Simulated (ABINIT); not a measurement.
# CaS (Oldhamite): G0W0 in ABINIT against the screening cutoff in the self-energy, part 2 of 2

Aim: move the screening cutoff in the self-energy of a G0W0 run on CaS (Oldhamite) over a wide range.

ABINIT 10.8.3; LDA and many-body steps on it, plane waves. Known limits of the many-body steps: not at the basis limit; coarse k mesh.

So far. Step 2 (Screening, 4×4×4 mesh, 112 bands, screening to 176.9 eV): Local fields lower ε∞ by 14 %. On a Γ-centred mesh this coarse the value itself is usually too large, while a short band sum pulls it down. Step 5 (2.3 Ha): The gap on the mesh goes from 2.14 eV to 4.00 eV, a correction of +1.86 eV.

The database entry behind the starting cell differs from later determinations by our own check (0.1 to 0.3 % short, probably kX units), so it need not match the best structure at ambient conditions.

**6. 3.2 Ha**

Level of this step: G0W0 on LDA, plane waves, norm-conserving pseudopotentials (ABINIT).

Input file run.abi:

```
acell 3*1.0 Angstrom
rprim 
  -0.000000000000 2.843000000000 2.843000000000
  2.843000000000 -0.000000000000 2.843000000000
  2.843000000000 2.843000000000 -0.000000000000
ntypat 2
znucl 20 16
natom 2
typat 1 2
xred 
  0.000000000000 0.000000000000 0.000000000000
  0.500000000000 0.500000000000 0.500000000000
pp_dirpath "pseudos"
pseudos "Ca.upf, S.upf"
ecut 30
ngkpt 4 4 4
nshiftk 1
shiftk 0 0 0
kptopt 1
chksymbreak 0
istwfk *1
occopt 1
irdwfk 1
optdriver 4
nband 112
gwcalctyp 0
ecutsigx 30
symsigma 1
nkptgw 2
kptgw 
  0.0000000000 0.0000000000 0.0000000000
  0.5000000000 0.5000000000 0.0000000000
bdgw 
  6 12
  7 10
ecuteps 3.2
irdscr 1
ppmodel 1
indata_prefix "in"
outdata_prefix "out"
tmpdata_prefix "tmp"
```

Command:

```bash
> OMP_NUM_THREADS=1 mpirun -n 4 abinit run.abi > log
```

The log of the run:

```text
.Version 10.8.3 of ABINIT. v10.8.2 released Aug 2026.

 Symmetries : space group Fm -3 m (#225); Bravais cF (face-center cubic)
[... echo of the input left out ...]
== DATASET  1 ==================================================================
-   mpi_nproc: 4, omp_nthreads: 1 (-1 if OMP is not activated)

--- !DatasetInfo
iteration_state: {dtset: 1, }
dimensions: {natom: 2, nkpt: 8, mband: 112, nsppol: 1, nspinor: 1, nspden: 1, mpw: 2468, }
cutoff_energies: {ecut:  30.0, pawecutdg:  -1.0, }
[...]
Band     E0 <VxcDFT>   SigX SigC(E0)      Z dSigC/dE  Sig(E)    E-E0       E
[...]
9   6.144 -10.499  -5.428  -3.828   0.818  -0.223  -9.483   1.016   7.161
       10   9.468 -15.088  -8.111  -4.578   0.804  -0.243 -13.158   1.930  11.398

== END DATASET(S) ==============================================================
================================================================================

 -outvars: echo values of variables after computation  --------
           etotal      0.0000000000E+00
            nband         112
             nkpt           8
          spgroup         225
 [... the other variables as echoed above ...]

 Calculation completed.
```

It took 6.4 s on 4 MPI ranks of Arm Neoverse N1, shared host; peak memory 0.58 GiB.

This step gave:

| Item | Value |
| --- | --- |
| G0W0 gap on the points computed | 4.026 eV |
| starting gap on the mesh | 2.141 eV |
| k of the valence top | 0, 0, 0 |
| k of the conduction bottom | 0.5, 0.5, 0 |
| least direct G0W0 gap on the computed points | 4.923 eV |

Against the run before, the gap moves by +0.026 eV.

**7. 4.9 Ha**

run.abi, as its differences from that of step 6:

```diff
@@ -35,3 +35,3 @@
   7 10
-ecuteps 3.2
+ecuteps 4.9
 irdscr 1
```

The log of the run:

```text
.Version 10.8.3 of ABINIT. v10.8.2 released Aug 2026.

 Symmetries : space group Fm -3 m (#225); Bravais cF (face-center cubic)
[... echo of the input left out ...]
== DATASET  1 ==================================================================
-   mpi_nproc: 4, omp_nthreads: 1 (-1 if OMP is not activated)

--- !DatasetInfo
iteration_state: {dtset: 1, }
dimensions: {natom: 2, nkpt: 8, mband: 112, nsppol: 1, nspinor: 1, nspden: 1, mpw: 2468, }
cutoff_energies: {ecut:  30.0, pawecutdg:  -1.0, }
[...]
Band     E0 <VxcDFT>   SigX SigC(E0)      Z dSigC/dE  Sig(E)    E-E0       E
[...]
9   6.144 -10.499  -5.428  -3.796   0.816  -0.225  -9.458   1.041   7.186
       10   9.468 -15.088  -8.111  -4.599   0.800  -0.249 -13.185   1.904  11.372

== END DATASET(S) ==============================================================
================================================================================

 -outvars: echo values of variables after computation  --------
           etotal      0.0000000000E+00
            nband         112
             nkpt           8
          spgroup         225
 [... the other variables as echoed above ...]

 Calculation completed.
```

Wall time 12 s (4 MPI ranks); peak memory 0.63 GiB.

This step gave:

| Quantity | Value |
| --- | --- |
| G0W0 gap on the points computed | 4.204 eV |
| starting gap on the mesh | 2.141 eV |
| k of the valence top | 0, 0, 0 |
| k of the conduction bottom | 0.5, 0.5, 0 |
| least direct G0W0 gap on the computed points | 5.084 eV |

Against the run before, the gap moves by +0.178 eV.

**8. 6.5 Ha**

run.abi, as its differences from that of step 7:

```diff
@@ -35,3 +35,3 @@
   7 10
-ecuteps 4.9
+ecuteps 6.5
 irdscr 1
```

The log of the run:

```text
.Version 10.8.3 of ABINIT. v10.8.2 released Aug 2026.

 Symmetries : space group Fm -3 m (#225); Bravais cF (face-center cubic)
[... echo of the input left out ...]
== DATASET  1 ==================================================================
-   mpi_nproc: 4, omp_nthreads: 1 (-1 if OMP is not activated)

--- !DatasetInfo
iteration_state: {dtset: 1, }
dimensions: {natom: 2, nkpt: 8, mband: 112, nsppol: 1, nspinor: 1, nspden: 1, mpw: 2468, }
cutoff_energies: {ecut:  30.0, pawecutdg:  -1.0, }
[...]
Band     E0 <VxcDFT>   SigX SigC(E0)      Z dSigC/dE  Sig(E)    E-E0       E
[...]
9   6.144 -10.499  -5.428  -3.792   0.816  -0.226  -9.455   1.043   7.188
       10   9.468 -15.088  -8.111  -4.592   0.799  -0.251 -13.182   1.906  11.374

== END DATASET(S) ==============================================================
================================================================================

 -outvars: echo values of variables after computation  --------
           etotal      0.0000000000E+00
            nband         112
             nkpt           8
          spgroup         225
 [... the other variables as echoed above ...]

 Calculation completed.
```

Run time: 22 s. Hardware: 4 MPI ranks; peak memory 0.78 GiB.

Numbers from this step:

| Property | Result |
| --- | --- |
| G0W0 gap on the points computed | 4.230 eV |
| starting gap on the mesh | 2.141 eV |
| k of the valence top | 0, 0, 0 |
| k of the conduction bottom | 0.5, 0.5, 0 |
| least direct G0W0 gap on the computed points | 5.108 eV |

Against the run before, the gap moves by +0.026 eV.

**9. The runs together**

Times are wall times on 4 MPI ranks of Arm Neoverse N1, shared host, good to a factor of about two. A run's time includes the screening step that it read.

```csv
run,mesh,bands,screening cutoff (eV),DFT gap (eV),gap on the mesh (eV),direct (eV),ε∞ used,time
0.7 Ha,4×4×4,112,19,2.141,3.888,4.826,5.44,71 s
1.3 Ha,4×4×4,112,35.4,2.141,3.888,4.826,5.44,71 s
2.3 Ha,4×4×4,112,62.6,2.141,4.000,4.899,5.44,72 s
3.2 Ha,4×4×4,112,87.1,2.141,4.026,4.923,5.44,72 s
4.9 Ha,4×4×4,112,133.3,2.141,4.204,5.084,5.44,78 s
6.5 Ha,4×4×4,112,176.9,2.141,4.230,5.108,5.44,88 s
```

**10. Results**

| Item | Value |
| --- | --- |
| 0.7 Ha | 3.888 eV |
| 1.3 Ha | 3.888 eV |
| 2.3 Ha | 4.000 eV |
| 3.2 Ha | 4.026 eV |
| 4.9 Ha | 4.204 eV |
| 6.5 Ha | 4.230 eV |
| known limits | not at the basis limit; coarse k mesh |

What this shows: The setting moved: screening cutoff in the self-energy. From 0.7 Ha to 6.5 Ha the gap moves by +0.34 eV. The last step still moves it by +0.026 eV. Bands and screening cutoff are coupled, so a series along one setting does not show full convergence. Bands and cutoff are finite, so the gap is not at the basis limit. The miss can reach some tenths of an eV and take either sign; the mesh is an error of its own. In the G0W0 runs levels were corrected at 2 k points alone, so a gap called «on the mesh» is the least over those, and an edge elsewhere would be missed. The 4×4×4 mesh is coarse for this cell, which bears on the long-range parts of exchange and screening.

[Paths, hosts, dates, memory and timing lines, banners, echoed tables and standing remarks are left out of the program output.]

[Logs are printed without paths, hosts, clocks, repeated set-up lines and the standing remarks that a program may print on its own settings, such as how far it seeks lower states.]

[Runs of the session that timed out or met a known fault of the program may be left out.]

[Hosts, paths, dates, database ids (printed as entryN), source tags and the programs' standing remarks are cut or masked in the printed files.]

[G0W0 gaps are taken among the corrected bands and points alone; a level outside them can change the order at an edge.]

[Where the unnamed code stands beside ABINIT at settings called matched, ABINIT's density can come from a denser mesh and the files from another edition; pairs whose starting gaps differed by over 0.03 eV were left out, so agreement reads better than it is.]
